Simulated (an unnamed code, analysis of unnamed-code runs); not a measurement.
**Migration in YPO4 (I4_1/amd): V_O hop (2.6 Å), charge 0**

How high is the barrier when O changes place in YPO4 (I4_1/amd)? The case: V_O hop (2.6 Å), charge 0, in a cell of 48 host atoms with 1 O taken out.

Main program and level: unnamed code; plane-wave PAW DFT, PBEsol; nudged elastic band between two relaxed defect structures.

Report form: the programs' logs are mostly left out.

**1. The starting structure**

The cell holds 47 atoms: 8 Y, 8 P and 31 O. Cell: a = 9.138 Å, b = 9.138 Å, c = 9.746 Å, α = 57.8°, β = 57.8°, γ = 64.5°. It derives from YPO4 (space group I4_1/amd). Nearest the centre at fractional (0.876, 0.375, 0.212): P12 at 0.85 Å, O36 at 1.28 Å, O43 at 2.14 Å, O27 at 2.14 Å, O31 at 2.95 Å, O47 at 2.96 Å, O35 at 3.02 Å, O20 at 3.03 Å.

As a file:

```xyz
47
Lattice="0.0000 6.8917 6.0014 6.8917 0.0000 6.0014 6.8917 6.8917 0.0000" Properties=species:S:1:pos:R:3 pbc="T T T"
Y     0.0000    0.0000    0.0000
Y     3.4458    3.4458    3.0007
Y     6.8917    6.8917    6.0014
Y    10.3375   10.3375    9.0021
Y    10.3375    6.8917    4.5010
Y     6.8917    3.4458    7.5017
Y     3.4458    6.8917    4.5010
Y     6.8917   10.3375    7.5017
P     6.8917    3.4458    4.5010
P    10.3375    6.8917    7.5017
P     6.8917   10.3375    4.5010
P     3.4458    6.8917    7.5017
P     3.4458    3.4458    0.0000
P     6.8917    6.8917    3.0007
P     3.4458    3.4458    6.0014
P     6.8917    6.8917    9.0021
O     6.8917    5.6828    2.0330
O    10.3375    9.1286    5.0337
O     6.8917    5.6828    8.0343
O     3.4458    9.1286    5.0337
O    11.5464    6.8917    6.5340
O     1.2089    3.4458    3.5333
O     8.1006   10.3375    9.5347
O     5.6828    3.4458    3.5333
O     9.1286    6.8917    6.5340
O    12.5744   10.3375    9.5347
O     2.2369    6.8917    6.5340
O    10.3375    4.6547    5.0337
O     6.8917    8.1006    2.0330
O     3.4458    4.6547    5.0337
O     6.8917    8.1006    8.0343
O     9.1286    3.4458    6.9691
O     5.6828    6.8917    3.9684
O     9.1286   10.3375    6.9691
O     5.6828    6.8917    9.9698
O     3.4458    1.2089    2.4680
O     6.8917    4.6547    5.4687
O    10.3375    8.1006    8.4694
O     6.8917   11.5464    5.4687
O     6.8917    2.2369    5.4687
O     3.4458    5.6828    2.4680
O     6.8917    9.1286    5.4687
O    10.3375   12.5744    8.4694
O     8.1006    6.8917    3.9684
O     4.6547    3.4458    6.9691
O     8.1006    6.8917    9.9698
O     4.6547   10.3375    6.9691
```

The cell's shortest repeat is 9.1 Å.

**2. Relaxation of the start point, charge 0**

A barrier is counted from a minimum, so both ends are relaxed first. Small random displacements break the symmetry of the ideal sites, so that the defect can distort if it gains by it.

The input, q0.start/input.yaml:

```yaml
crystal:
  lattice:
    - [0.0, 6.89167441, 6.00136777]
    - [6.89167441, 0.0, 6.00136777]
    - [6.89167441, 6.89167441, 0.0]
  atoms:
    - { symbol: "Y", position: [0.0, 0.0, 0.0] }
    - { symbol: "Y", position: [0.25, 0.25, 0.25] }
    - { symbol: "Y", position: [0.5, 0.5, 0.5] }
    - { symbol: "Y", position: [0.75, 0.75, 0.75] }
    - { symbol: "Y", position: [0.125, 0.625, 0.875] }
    - { symbol: "Y", position: [0.375, 0.875, 0.125] }
    - { symbol: "Y", position: [0.625, 0.125, 0.375] }
    - { symbol: "Y", position: [0.875, 0.375, 0.625] }
    - { symbol: P, position: [0.125, 0.625, 0.375] }
    - { symbol: P, position: [0.375, 0.875, 0.625] }
    - { symbol: P, position: [0.625, 0.125, 0.875] }
    - { symbol: P, position: [0.875, 0.375, 0.125] }
    - { symbol: P, position: [0.0, 0.0, 0.5] }
    - { symbol: P, position: [0.25, 0.25, 0.75] }
    - { symbol: P, position: [0.5, 0.5, 0.0] }
    - { symbol: P, position: [0.75, 0.75, 0.25] }
[... 27 atom lines left out ...]
    - { symbol: O, position: [0.24291617, 0.4183316, 0.75708383] }
    - { symbol: O, position: [0.49291617, 0.6683316, 0.00708383] }
    - { symbol: O, position: [0.74291617, 0.9183316, 0.25708383] }
    - { symbol: O, position: [0.99291617, 0.1683316, 0.50708383] }
basis:
  ecutwfc: 420
  xc_grid: 2
hamiltonian:
  xc: pbesol
kpoints:
  mp_grid: { grid: [1, 1, 1] }
scf:
  occupations: { method: fixed }
  max_iter: 100
output:
  forces: true
relax:
  f_tol: 0.02
  max_steps: 70
  random_displacement: { amplitude: 0.03, seed: 1003 }
```

Command:

```bash
> dft run input.yaml --threads 4 --pin off --max-ram 7536MiB --backend cpu --events-out ev --progress --plain --runs-dir out
```

Elapsed: 17 s, on 4 threads of Arm Neoverse V1, shared host; peak memory 0.69 GiB; 63 s of CPU time.

Step by step:

```tsv
step	energy less that of the first step (eV)	largest force component (eV/Å)
1	0.0000	4.1159
2	-0.6536	1.7810
3	-0.9192	0.4641
4	-0.9825	0.1725
5	-0.9956	0.0774
6	-0.9974	0.0228
7	-0.9975	0.0032
```

The atoms that moved most (Å, from the sites as typed, ahead of the random displacement, the mean shift of all atoms taken out):

```tsv
atom	dx	dy	dz	length
P12	0.142	0.000	-0.074	0.160
O33	-0.021	0.000	0.063	0.067
Y7	-0.051	0.000	-0.020	0.055
O19	-0.047	0.006	-0.021	0.052
O31	-0.047	-0.006	-0.021	0.051
O29	-0.040	-0.002	0.030	0.050
O17	-0.040	0.002	0.030	0.050
Y5	-0.007	0.000	-0.043	0.044
```

Neighbours of O36 at the end:

```tsv
atom	distance (Å)
P12	1.602
Y2	2.270
Y5	2.330
O43	2.420
O27	2.582
O18	2.769
O32	2.942
O47	2.955
O35	2.956
O44	2.983
```

Numbers from this step:

- free energy: -53732.8889 eV
- largest move from the ideal geometry of this structure, a common shift of the far atoms taken out: 0.1600 Å

The relaxation gained 0.997 eV and ended with a largest force component of 0.0032 eV/Å.

**3. Relaxation of the end point, charge 0**

The end point is relaxed in the same cell and settings, so that the two energies compare.

q0.end/input.yaml, as its differences from q0.start/input.yaml of step 2:

```diff
@@ -41,3 +41,3 @@
     - { symbol: O, position: [0.9183316, 0.74291617, 0.0816684] }
-    - { symbol: O, position: [0.0433316, 0.36791617, 0.13208383] }
+    - { symbol: O, position: [-0.291796, 0.382851, 0.291796] }
     - { symbol: O, position: [0.2933316, 0.61791617, 0.38208383] }
```

Wall time 15 s (4 threads); peak memory 0.69 GiB; 54 s of CPU time.

The steps of the relaxation:

```tsv
step	energy less that of the first step (eV)	largest force component (eV/Å)
1	0.0000	2.9047
2	-0.5262	1.6865
3	-0.7068	0.8323
4	-0.7928	0.1537
5	-0.8008	0.0365
6	-0.8014	0.0095
```

The atoms that moved most (Å, from the sites as typed, ahead of the random displacement, the mean shift of all atoms taken out):

```tsv
atom	dx	dy	dz	length
P12	0.000	0.141	0.074	0.159
O18	0.000	-0.022	-0.063	0.066
Y5	0.000	-0.051	0.020	0.055
O32	0.005	-0.048	0.021	0.052
O47	-0.006	-0.048	0.021	0.052
O45	-0.003	-0.040	-0.030	0.050
O34	0.002	-0.040	-0.030	0.050
Y7	0.000	-0.007	0.044	0.044
```

Neighbours of O36 at the end:

```tsv
atom	distance (Å)
P12	1.602
Y3	2.270
Y7	2.330
O27	2.420
O43	2.582
O33	2.769
O19	2.942
O31	2.955
O20	2.957
O30	2.982
```

Read from the output:

* free energy: -53732.8888 eV
* largest move from the ideal geometry of this structure, a common shift of the far atoms taken out: 0.1591 Å

The relaxation gained 0.801 eV and ended with a largest force component of 0.0095 eV/Å. The end lies within 1 meV of the start.

**4. Nudged elastic band, charge 0**

5 movable images are laid between the ends on straight lines. Each image feels the true force across the path and a spring force along it. The highest image is set to climb to the top of the path.

This step: plane-wave PAW DFT, PBEsol; nudged elastic band between two relaxed defect structures.

The input, q0.neb/input.yaml:

```yaml
crystal:
  lattice:
    - [0.0, 6.89167441, 6.00136777]
    - [6.89167441, 0.0, 6.00136777]
    - [6.89167441, 6.89167441, 0.0]
  atoms:
    - { symbol: "Y", position: [0.0008204, 0.00285697, -0.00012982] }
    - { symbol: "Y", position: [0.24793415, 0.25207155, 0.24859178] }
    - { symbol: "Y", position: [0.49839249, 0.50299388, 0.50230533] }
    - { symbol: "Y", position: [0.75209708, 0.74789905, 0.75276655] }
    - { symbol: "Y", position: [0.1226894, 0.62080078, 0.87800415] }
    - { symbol: "Y", position: [0.37552048, 0.87653087, 0.12390992] }
    - { symbol: "Y", position: [0.62783783, 0.11961325, 0.37285912] }
    - { symbol: "Y", position: [0.87678609, 0.37527448, 0.62516782] }
    - { symbol: P, position: [0.12574473, 0.62623116, 0.37417092] }
    - { symbol: P, position: [0.37473811, 0.87394239, 0.62595457] }
    - { symbol: P, position: [0.62652556, 0.12545216, 0.8749446] }
    - { symbol: P, position: [0.85932943, 0.37903017, 0.14138754] }
    - { symbol: P, position: [-0.00034572, 0.00122055, 0.49975728] }
    - { symbol: P, position: [0.25553182, 0.25004634, 0.74516118] }
    - { symbol: P, position: [0.50093802, 0.49993778, 0.00103691] }
    - { symbol: P, position: [0.75244016, 0.7468342, 0.24825291] }
    - { symbol: O, position: [0.08800888, 0.25645473, 0.73761786] }
    - { symbol: O, position: [0.33371866, 0.50583304, 0.99305323] }
    - { symbol: O, position: [0.58451962, 0.75149746, 0.24156331] }
    - { symbol: O, position: [0.82914079, 0.01150357, 0.49384171] }
    - { symbol: O, position: [0.20663111, 0.88054251, 0.79405747] }
    - { symbol: O, position: [0.45870406, 0.13197604, 0.04377524] }
    - { symbol: O, position: [0.95691222, 0.63376653, 0.5419902] }
    - { symbol: O, position: [0.13238123, 0.45830914, 0.36709669] }
    - { symbol: O, position: [0.38237478, 0.70514036, 0.61832001] }
    - { symbol: O, position: [0.63359467, 0.95709282, 0.86831077] }
    - { symbol: O, position: [0.87830137, 0.20731959, 0.12239646] }
    - { symbol: O, position: [0.00763673, 0.83191294, 0.66697874] }
    - { symbol: O, position: [0.26307329, 0.08138404, 0.912682] }
    - { symbol: O, position: [0.50684964, 0.33379502, 0.17155269] }
    - { symbol: O, position: [0.75912812, 0.57689388, 0.41617693] }
    - { symbol: O, position: [0.16758153, 0.9937177, 0.33126502] }
    - { symbol: O, position: [0.42591959, 0.24658604, 0.5747828] }
    - { symbol: O, position: [0.66943513, 0.49186267, 0.83311639] }
    - { symbol: O, position: [0.92054115, 0.74353754, 0.0801584] }
    - { symbol: O, position: [0.04411063, 0.36763051, 0.13215096] }
    - { symbol: O, position: [0.29450549, 0.61853928, 0.38138115] }
    - { symbol: O, position: [0.54401974, 0.86626387, 0.63212323] }
    - { symbol: O, position: [0.79478186, 0.11906879, 0.88174279] }
    - { symbol: O, position: [0.1189374, 0.79490773, 0.20592317] }
    - { symbol: O, position: [0.36858255, 0.04171411, 0.45666913] }
    - { symbol: O, position: [0.61931125, 0.2937394, 0.70619001] }
    - { symbol: O, position: [0.86853711, 0.54318878, 0.95661374] }
    - { symbol: O, position: [0.24722014, 0.41809654, 0.75347001] }
    - { symbol: O, position: [0.49317165, 0.66908151, 0.00725701] }
    - { symbol: O, position: [0.74235717, 0.91444955, 0.25832402] }
[... 1 line left out ...]
basis:
  ecutwfc: 420
  xc_grid: 2
hamiltonian:
  xc: pbesol
kpoints:
  mp_grid: { grid: [1, 1, 1] }
scf:
  occupations: { method: fixed }
  max_iter: 100
output:
  forces: true
neb:
  images: 5
  f_tol: 0.05
  climbing: true
  initial_path: linear
  max_iterations: 45
  order_check: false
  final_atoms:
    - { symbol: "Y", position: [0.00065466, 0.00182294, 0.00138455] }
    - { symbol: "Y", position: [0.25431745, 0.24677739, 0.25222562] }
    - { symbol: "Y", position: [0.50481594, 0.49765566, 0.49722791] }
    - { symbol: "Y", position: [0.75189978, 0.74686314, 0.75216011] }
    - { symbol: "Y", position: [0.12483626, 0.63017253, 0.86889608] }
    - { symbol: "Y", position: [0.37725663, 0.8731326, 0.12458176] }
    - { symbol: "Y", position: [0.63000723, 0.12892167, 0.3701078] }
    - { symbol: "Y", position: [0.87596849, 0.37443589, 0.62589349] }
    - { symbol: P, position: [0.1262283, 0.62424627, 0.37554677] }
    - { symbol: P, position: [0.37798019, 0.87582621, 0.62322343] }
    - { symbol: P, position: [0.62700861, 0.12347545, 0.87477551] }
    - { symbol: P, position: [0.89330424, 0.37070375, 0.12834337] }
    - { symbol: P, position: [0.00024298, 0.00294234, 0.49609062] }
    - { symbol: P, position: [0.25181232, 0.2497895, 0.75055393] }
    - { symbol: P, position: [0.49716418, 0.4996993, -0.00067395] }
    - { symbol: P, position: [0.75310111, 0.74849298, 0.24925171] }
[... 23 lines left out ...]
    - { symbol: O, position: [0.11914675, 0.79260385, 0.20763276] }
    - { symbol: O, position: [0.37033262, 0.0446442, 0.45442099] }
    - { symbol: O, position: [0.62036628, 0.29141507, 0.7064329] }
    - { symbol: O, position: [0.87438805, 0.54243831, 0.95660457] }
    - { symbol: O, position: [0.24583322, 0.41600514, 0.7607629] }
    - { symbol: O, position: [0.48964275, 0.66834709, 0.0057374] }
    - { symbol: O, position: [0.74518109, 0.91775353, 0.25519042] }
    - { symbol: O, position: [0.9935566, 0.17290463, 0.50073269] }
```

Wall time 14 min (4 threads); peak memory 2.1 GiB.

Images along the path:

```tsv
image	path (Å)	energy (eV)	O36: x, y, z (Å)
0	0.000	0.0000	3.444, 1.215, 2.471
1	1.308	1.8245	4.176, 0.947, 1.689
2	2.617	2.2686	4.547, 0.302, 0.820
3	3.926	1.6907	4.672, -0.028, 0.443
4	5.234	3.6385	4.720, 0.276, 0.316
5	5.851	0.9597	4.709, 0.060, 0.410
6	6.467	0.0000	4.649, 0.007, 0.544
```

Numbers from this step:

| Item | Value |
| --- | --- |
| free energy | -53729.2504 eV |
| barrier forward | 3.639 eV |
| barrier backward | 3.638 eV |
| end less start | 2.05e-5 eV |
| hop length | 2.574 Å |

Track of the atom that was set to move:

```tsv
image	x (Å)	y (Å)	z (Å)	nearest neighbour	distance (Å)
0	3.444	1.215	2.471	P	1.602
1	4.176	0.947	1.689	P	1.544
2	4.547	0.302	0.82	P	1.604
3	4.672	-0.028	0.443	P	1.623
4	4.72	0.276	0.316	P	1.695
5	4.709	0.06	0.41	P	1.628
6	4.649	0.007	0.544	P	1.602
```

The band met its tolerance of 0.05 eV/Å after 41 iterations, with image 4 on top (the start counts as 0). O36, which moves farthest between the ends, has 1 P at 1.60 Å nearest at the start and 1 P at 1.70 Å at the top. The path has 2 maxima, and only the highest was climbed; it lies 1.95 eV above the dip at image 3. In at least one step between neighbouring images a covalent bond changes partner or an atom goes far. The images sample such a step coarsely, so the top may lie higher.

[end of part 1 of 2]

[Logs are printed without paths, hosts, clocks, repeated set-up lines and the standing remarks that a program may print on its own settings, such as how far it seeks lower states.]

[Hosts, paths, dates, database ids (printed as entryN), source tags and the programs' standing remarks are cut or masked in the printed files.]
